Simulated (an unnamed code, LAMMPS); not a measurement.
## Glassy 81SiO2-7Na2O-7CaO-4ZnO (mol %) (78 atoms): a short ab initio trajectory

Aim: follow glassy 81SiO2-7Na2O-7CaO-4ZnO (mol %) (78 atoms) for a short time with forces from DFT, then look at structure and electrons in the last frame.

Program: the unnamed code. Level of theory: Kohn-Sham DFT, PBE, PAW (set soft_2), plane waves. Results are calculated unless marked as measured.

### 1. The structure

The cell holds 78 atoms: 22 Si, 4 Na, 2 Ca, 1 Zn and 49 O. Cell: a = 10.237 Å, b = 10.237 Å, c = 10.237 Å, α = 90.0°, β = 90.0°, γ = 90.0°. 78 atoms (22 Si, 4 Na, 2 Ca, 1 Zn, 49 O) placed at random at 2.4 g/cm³, melted at 4000 K for 10 ps at fixed volume with the Morse and Coulomb pair potential with partial charges (Pedone, Malavasi, Menziani, Cormack and Segre, J. Phys. Chem. B 110, 11780 (2006)). Quenched from 4000 K to 300 K at 30 K/ps and fixed volume, held 10 ps at zero pressure.

Before any run, some limits are plain. The quench rate of 30 K/ps is orders of magnitude faster than experiment, which tends to freeze in extra defects. The starting topology of bonds comes from the classical model, and needn't be the one that DFT or experiment would give. The Brillouin zone is sampled at Γ only, in a cell whose shortest periodic width is 10 Å.

### 2. The classical run that made the cell

A classical potential makes the cell.

This step: classical MD, Morse and Coulomb pair potential with partial charges (Pedone, Malavasi, Menziani, Cormack and Segre, J. Phys. Chem. B 110, 11780 (2006)) (LAMMPS 22 Jul 2025 - Update 4).

File in.lmp:

```
# melt-quench of Si22Na4Ca2Zn1O49
units metal
atom_style charge
boundary p p p
region box block 0 10.4215 0 10.4215 0 10.4215
create_box 5 box
mass 1 28.0850   # Si
mass 2 22.9898   # Na
mass 3 40.0780   # Ca
mass 4 65.3800   # Zn
mass 5 15.9990   # O
create_atoms 1 random 22 673603 NULL overlap 1.5 maxtry 2000
create_atoms 2 random 4 673610 NULL overlap 1.5 maxtry 2000
create_atoms 3 random 2 673617 NULL overlap 1.5 maxtry 2000
create_atoms 4 random 1 673624 NULL overlap 1.5 maxtry 2000
create_atoms 5 random 49 673631 NULL overlap 1.5 maxtry 2000
pair_style hybrid/overlay pedone 5.5 coul/long 8.0
pair_coeff * * coul/long
pair_coeff 1 5 pedone 0.340554 2.006700 2.100000 1   # Si-O
pair_coeff 2 5 pedone 0.023363 1.763867 3.006315 5   # Na-O
pair_coeff 3 5 pedone 0.030211 2.241334 2.923245 5   # Ca-O
pair_coeff 4 5 pedone 0.001221 3.150679 2.851850 1   # Zn-O
pair_coeff 5 5 pedone 0.042395 1.379316 3.618701 22   # O-O
set type 1 charge 2.4
set type 2 charge 0.6
set type 3 charge 1.2
set type 4 charge 1.2
set type 5 charge -1.2
kspace_style pppm 1.0e-4
neigh_modify delay 0 every 1 check yes
thermo_style custom step time temp pe press density
thermo_modify norm yes
timestep 0.002
thermo 100
# [... 15 lines left out ...]
fix md all nvt temp 4000 300 0.2
run 61667 post no
unfix md
thermo 1666
fix md all npt temp 300 300 0.2 iso 0 0 2
run 5000 post no
unfix md
write_dump all custom glass.dump id type xs ys zs modify sort id
```

On the command line:

```bash
lmp -in in.lmp -log none -nocite
```

Numbers of over 12 decimals in the logs are rounded to 6 here.

The log of the run:

```text
LAMMPS (22 Jul 2025 - Update 4)
Created orthogonal box = (0 0 0) to (10.4215 10.4215 10.4215)
Created 22 atoms
Created 4 atoms
Created 2 atoms
Created 1 atoms
Created 49 atoms
PPPM initialization ...
  G vector (1/distance) = 0.38652042
  grid = 12 12 12
  estimated relative force accuracy = 4.8084622e-05
   Step          Time           Temp          PotEng         Press         Density
         0   0              0             -3.198265       473242.26      2.4050333
        90   0.18           0             -15.666625     -8489.6142      2.4050333
Minimization stats:
  Stopping criterion = energy tolerance
  Energy initial, next-to-last, final =
     -3.19826496370697  -15.6651687098153  -15.6666252548394
  Force two-norm initial, final = 264.89318 2.5685451
  Iterations, force evaluations = 90 108
   Step          Time           Temp          PotEng         Press         Density
[... 7 lines left out ...]
      2499   4.998          3480.269      -15.162893     -12735.94       2.4050333
      3332   6.664          4525.9781     -15.187438      29967.349      2.4050333
      4165   8.33           3938.0883     -15.098058      26503.49       2.4050333
      4998   9.996          4283.8623     -15.263965      11046.117      2.4050333
      5831   11.662         4201.823      -15.214507      25790.526      2.4050333
[... 1 line left out ...]
   Step          Time           Temp          PotEng         Press         Density
[... 12 lines left out ...]
   Step          Time           Temp          PotEng         Press         Density
[... 1 line left out ...]
     68306   136.612        272.79604     -15.873599      190.6413       2.5690402
     69972   139.944        283.4262      -15.882545      4798.3953      2.5410216
     71638   143.276        288.01239     -15.878675      39.629305      2.5252681
     72667   145.334        306.8239      -15.876226      12751.565      2.5376169
```

### 3. Single point at the start

A single point comes first, to see the forces before anything moves.

File input.yaml:

```yaml
crystal:
  lattice:
    - [10.23675, 0.0, 0.0]
    - [0.0, 10.23675, 0.0]
    - [0.0, 0.0, 10.23675]
  atoms:
    - { symbol: Si, position: [0.30842, 0.27401, 0.52235] }
    - { symbol: Si, position: [0.80648, 0.79271, 0.52706] }
    - { symbol: Si, position: [0.58029, 0.2102, 0.63355] }
    - { symbol: Si, position: [0.94079, 0.027, 0.91707] }
    - { symbol: Si, position: [0.34592, 0.55853, 0.55427] }
    - { symbol: Si, position: [0.45812, 0.56086, 0.28388] }
    - { symbol: Si, position: [0.89789, 0.55195, 0.35459] }
    - { symbol: Si, position: [0.00337, 0.80042, 0.73283] }
    - { symbol: Si, position: [0.70182, 0.40695, 0.17559] }
    - { symbol: Si, position: [0.09279, 0.57146, 0.92748] }
    - { symbol: Si, position: [0.23892, 0.06802, 0.00716] }
    - { symbol: Si, position: [0.38881, 0.57675, 0.84974] }
    - { symbol: Si, position: [0.62966, 0.38275, 0.88018] }
    - { symbol: Si, position: [0.45628, 0.85703, 0.92153] }
    - { symbol: Si, position: [0.58091, 0.83533, 0.19858] }
    - { symbol: Si, position: [0.86958, 0.91022, 0.17528] }
    - { symbol: Si, position: [0.89007, 0.19883, 0.25804] }
    - { symbol: Si, position: [0.87159, 0.30305, 0.53344] }
    - { symbol: Si, position: [0.538, 0.90325, 0.6295] }
    - { symbol: Si, position: [0.16958, 0.90092, 0.26095] }
    - { symbol: Si, position: [0.17386, 0.61094, 0.22294] }
    - { symbol: Si, position: [0.24484, 0.8271, 0.53672] }
    - { symbol: Na, position: [0.6839, 0.54359, 0.60328] }
    - { symbol: Na, position: [0.70144, 0.06722, 0.38782] }
    - { symbol: Na, position: [0.19722, 0.30051, 0.17983] }
    - { symbol: Na, position: [0.4176, 0.11817, 0.24689] }
    - { symbol: Ca, position: [0.16554, 0.30211, 0.79778] }
    - { symbol: Ca, position: [0.04928, 0.05053, 0.55687] }
    - { symbol: Zn, position: [0.87879, 0.32379, 0.83742] }
    - { symbol: O, position: [0.74812, 0.27132, 0.25082] }
    - { symbol: O, position: [0.87611, 0.9133, 0.48637] }
    - { symbol: O, position: [0.73584, 0.44759, 0.7921] }
    - { symbol: O, position: [0.64374, 0.81032, 0.55825] }
    - { symbol: O, position: [0.20069, 0.92153, 0.41447] }
    - { symbol: O, position: [0.88233, 0.73904, 0.65682] }
    - { symbol: O, position: [0.40968, 0.58604, 0.69552] }
    - { symbol: O, position: [0.92041, 0.20502, 0.42038] }
    - { symbol: O, position: [0.27014, 0.42383, 0.5614] }
    - { symbol: O, position: [0.71633, 0.2656, 0.57284] }
    - { symbol: O, position: [0.95835, 0.27517, 0.65225] }
    - { symbol: O, position: [0.23001, 0.01109, 0.16717] }
    - { symbol: O, position: [0.53988, 0.94901, 0.29631] }
    - { symbol: O, position: [0.82466, 0.67757, 0.4202] }
    - { symbol: O, position: [0.5135, 0.69675, 0.23396] }
    - { symbol: O, position: [0.57538, 0.25611, 0.79285] }
    - { symbol: O, position: [0.89147, 0.92052, 0.01964] }
    - { symbol: O, position: [0.29713, 0.20569, 0.98545] }
    - { symbol: O, position: [0.74642, 0.8203, 0.20746] }
    - { symbol: O, position: [0.4533, 0.55255, 0.4423] }
    - { symbol: O, position: [0.46473, 0.26153, 0.55807] }
    - { symbol: O, position: [0.22288, 0.76305, 0.23459] }
    - { symbol: O, position: [0.09219, 0.05861, 0.95193] }
    - { symbol: O, position: [0.56422, 0.45341, 0.23371] }
    - { symbol: O, position: [0.49296, 0.47151, 0.88954] }
    - { symbol: O, position: [0.12595, 0.84121, 0.64101] }
    - { symbol: O, position: [0.30632, 0.53304, 0.245] }
    - { symbol: O, position: [0.01637, 0.88098, 0.2316] }
    - { symbol: O, position: [0.01219, 0.43798, 0.90315] }
    - { symbol: O, position: [0.24171, 0.53039, 0.86739] }
    - { symbol: O, position: [0.58145, 0.05134, 0.61543] }
    - { symbol: O, position: [0.85109, 0.05746, 0.21986] }
    - { symbol: O, position: [0.23876, 0.18432, 0.62287] }
    - { symbol: O, position: [0.33884, 0.96883, 0.9346] }
    - { symbol: O, position: [0.04991, 0.69303, 0.84228] }
    - { symbol: O, position: [0.28642, 0.24966, 0.37116] }
    - { symbol: O, position: [0.99089, 0.27138, 0.17944] }
    - { symbol: O, position: [0.53898, 0.87275, 0.05248] }
    - { symbol: O, position: [0.26253, 0.68035, 0.50926] }
    - { symbol: O, position: [0.39564, 0.71227, 0.92899] }
    - { symbol: O, position: [0.11575, 0.59753, 0.08022] }
    - { symbol: O, position: [0.86595, 0.14427, 0.89441] }
    - { symbol: O, position: [0.68884, 0.3821, 0.02424] }
    - { symbol: O, position: [0.88757, 0.44536, 0.46514] }
    - { symbol: O, position: [0.96429, 0.93959, 0.78242] }
    - { symbol: O, position: [0.53783, 0.85791, 0.78463] }
    - { symbol: O, position: [0.05168, 0.57963, 0.31983] }
    - { symbol: O, position: [0.80531, 0.50814, 0.23631] }
    - { symbol: O, position: [0.38112, 0.87599, 0.58937] }
kpoints:
  mp_grid: { grid: [1, 1, 1] }
hamiltonian:
  xc: pbe
scf:
  occupations: { method: fermi_dirac, width: 0.078 }
output:
  forces: true
  stress: true
```

On the command line:

```bash
dft run input.yaml --threads 4 --pin off --max-ram 8192MiB --backend cpu --events-out ev --progress --plain --runs-dir out
```

The log of the run:

```text
Engine: dft, aarch64-unknown-linux-gnu
Pseudopotentials: kind: paw
Pseudopotential: Si, paw, valence charge 4, recommended cutoff 420 eV (normal), Si.paw
Pseudopotential: Na, paw, valence charge 9, recommended cutoff 420 eV (normal), Na.paw
Pseudopotential: Ca, paw, valence charge 10, recommended cutoff 420 eV (normal), Ca.paw
Pseudopotential: Zn, paw, valence charge 12, recommended cutoff 420 eV (normal), Zn.paw
Pseudopotential: O, paw, valence charge 6, recommended cutoff 420 eV (normal), O.paw
[... 5 lines on functional and potentials left out ...]
Crystal: 78 atoms, lattice volume = 1072.720 Å³
Basis set: ecut = 420 eV, 20863 PW (Γ), exchange–correlation on 144×144×144 points (8 copies of the dense FFT grid, shifted against one another)
Bands: 303, of which v1, the nominal top of the filled ones, is band 225 counted from 1 (224 counted from 0)
Symmetry: 1 space group operations
Space group: P1 (ITA 1), of the structure as read, at distance tolerance 1.0e-4 Å
k-points: 1
[... 11 lines on functional and potentials left out ...]
Initial density: superposition of atomic densities (neutral atoms: chi_scale 0, normalization atom), corrected by the library's trained network
Initial wavefunctions: pseudopotential atomic-orbital guess
Functional: x = pbe(κ = 0.804, μ = 0.219515), c = pbe(β = 0.066725)
SCF iter   1: F=—  HF=-54768.878953 eV  |F-HF|=—  |Δ(HF+E_count)|=         —  Δρ=1.94e-3  dr2=4.75e-2  ethr=1.77e-3  ⟨swp⟩=7.0  Hψ=1576  notcnv=0  defer=52
preconditioner: auto → Resta (q_TF=auto, 2.361 Å⁻¹)  ε∞=3.0  [insulator: Δε(μ)=3.751 eV  Ē_g=16.826 eV  σ=0.078 eV  W_gap=1.00  n_scr=250 (ndim 8)  ℏωp=23.7 eV  f_vac=0.179  D(μ)=0.00/eV (n_scr^D=0)  ε∞_Penn≈3.0]
SCF iter   2: F=—  HF=-54768.882736 eV  |F-HF|=—  |Δ(HF+E_count)|=   3.78e-3  Δρ=9.91e-4  dr2=1.08e-2  ethr=1.05e-5  ⟨swp⟩=2.0  Hψ=507  notcnv=0  defer=62
SCF iter   3: F=—  HF=-54768.885611 eV  |F-HF|=—  |Δ(HF+E_count)|=   2.88e-3  Δρ=4.27e-4  dr2=2.64e-3  ethr=2.41e-6  ⟨swp⟩=2.0  Hψ=399  notcnv=0  defer=19
automatic band count: iteration 3 solves 260 bands in place of 303: the levels show a gap, and the empty bands left out lie too high to hold charge; the band table lists the bands solved (type scf.n_extra_bands for more)
SCF iter   4: F=—  HF=-54768.885695 eV  |F-HF|=—  |Δ(HF+E_count)|=   8.36e-5  Δρ=1.29e-4  dr2=2.22e-4  ethr=5.87e-7  ⟨swp⟩=2.0  Hψ=399  notcnv=0  defer=19
SCF iter   5: F=—  HF=-54768.885721 eV  |F-HF|=—  |Δ(HF+E_count)|=   2.64e-5  Δρ=8.74e-5  dr2=6.34e-5  ethr=4.93e-8  ⟨swp⟩=2.0  Hψ=395  notcnv=0  defer=19
SCF iter   6: F=—  HF=-54768.887618 eV  |F-HF|=—  |Δ(HF+E_count)|=   1.90e-3  Δρ=2.42e-5  dr2=5.29e-6  ethr=1.41e-8  ⟨swp⟩=2.0  Hψ=482  notcnv=0  defer=21
SCF iter   7: F=—  HF=-54768.887620 eV  |F-HF|=—  |Δ(HF+E_count)|=   2.06e-6  Δρ=1.20e-5  dr2=1.30e-6  ethr=1.18e-9  ⟨swp⟩=2.0  Hψ=396  notcnv=0  defer=21
SCF iter   8: F=—  HF=-54768.887621 eV  |F-HF|=—  |Δ(HF+E_count)|=   4.12e-7  Δρ=4.00e-6  dr2=1.87e-7  ethr=2.90e-10  ⟨swp⟩=2.0  Hψ=395  notcnv=0  defer=21
SCF iter   9: F=-54768.887621 eV  HF=-54768.887621 eV  |F-HF|=5.66e-9  |Δ(HF+E_count)|=   1.25e-7  Δρ=1.75e-6  dr2=3.15e-8  ethr=2.22e-11  ⟨swp⟩=4.0  Hψ=865  notcnv=0
SCF 1 converged in 9 iterations: F = -54768.887621 eV  dr2 = 3.15e-8
  greatest PAW one-centre occupation: 0.999 electrons in one spin orbital (limit 2), on the Na atom at site 24 (counted from 0), in its partial waves of l = 0
SCF converged after 9 iterations
Free energy (F): -54768.887621 eV
Harris-Foulkes:  -54768.887621 eV  (|F-HF|=5.66e-9)
Internal energy: -54768.887621 eV  (E = F + TS)
E sigma→0 (E₀):  -54768.887621 eV
Fermi energy:    5.503592 eV
--- Per-component energies (eV) ---
  E_band       = -2855.905322
  E_kinetic    = 10947.722312
  E_local      = -35882.116176  (includes V_loc(G=0)·N_el)
  E_nonlocal   = 4105.723334
  E_hartree    = 13419.469087
  E_xc         = -5447.699220
  E_vxc        = -6303.851644  (∫ρ·V_xc dr)
  E_paw        = -23685.479436  (= ΣΔE_a)
  E_vpaw       = -2562.443255  (= ΣTr[D̂ρ^β])
  E_aug_tail   = 0.125461  (compensation charges beyond the density's cutoff)
  E_ewald      = -18226.632984
  E_smearing   = -0.000000  (= −TS)
  E_closure    = -0.000000  (closes the sum)
  Σ components = -54768.887621   (vs F -54768.887621, Δ=0.00e0)
--- Forces (eV/Å), atoms counted from 1 ---
  atom   1  Si     0.44505837    -0.60581020    -2.76941463
  atom   2  Si    -1.98619629    -2.12975153     0.59887988
  atom   3  Si     2.86594800    -0.59492560     4.12324348
  atom   4  Si     4.11519309    -5.63783478     0.82556514
  atom   5  Si     0.49196537    -0.48745403     0.61676548
  atom   6  Si     1.04195198    -0.38281704     0.10783287
  atom   7  Si     0.03608054     1.37567518    -0.75732089
  atom   8  Si     0.25070571    -1.95808124     1.09849702
  atom   9  Si     0.87927383    -1.27665278     2.50186323
  atom  10  Si     0.64617076    -2.25969738    -0.42285519
  atom  11  Si    -0.08785067    -1.93156695     0.67837535
  atom  12  Si     0.25588425     0.61965928     0.51867539
  atom  13  Si    -3.24152569     0.34596795    -1.77889845
  atom  14  Si    -1.16700574     1.33230985     0.03648230
[...]
atom  77  O      0.72669232     1.14044596    -1.34098304
  atom  78  O      2.31204379     1.17750184     0.46243567
  max |Σ_I F_I| component: 1.18e-4 eV/Å
--- Stress (GPa, compression-positive) ---
        5.187939      -0.972705       0.280706
       -0.972703      10.954402      -0.450775
        0.280705      -0.450775       5.972427
  P = ⅓ Tr σ = 7.3716 GPa (73.716 kbar)
```

It took 7.1 s on 4 threads of Arm Neoverse V2, shared host; peak memory 1.4 GiB.

The column dr2 measures how far the density is from self-consistency, as an energy; F and HF (Harris–Foulkes) agree once it is small.

The run gave:

```yaml
free_energy: -54768.8876 eV
free_energy_per_atom: -702.1652 eV/atom
scf_cycles: 9
pressure: 7.372 GPa
r_m_s_force_component: 1.411 eV/Å
longest_force: 8.417 eV/Å
fermi_energy: 5.504 eV
```

The r.m.s. force component of 1.4 eV/Å and the pressure of 7.4 GPa set the starting point.

Length of the force by element:

```tsv
element	coordination	atoms	mean length of the force (eV/Å)	spread	least	most
Ca	all	2	0.934	0.121	0.814	1.06
Na	all	4	0.316	0.231	0.158	0.714
O	all	49	1.95	1.41	0.159	8.42
Si	all	22	2.53	1.33	0.848	7.03
Zn	all	1	0.292	0	0.292	0.292
```

(Continued in part 2 of 2.)

[Logs are printed without paths, hosts, clocks, repeated set-up lines and the standing remarks that a program may print on its own settings, such as how far it seeks lower states.]

[Hosts, paths, dates, database ids (printed as entryN), source tags and the programs' standing remarks are cut or masked in the printed files.]
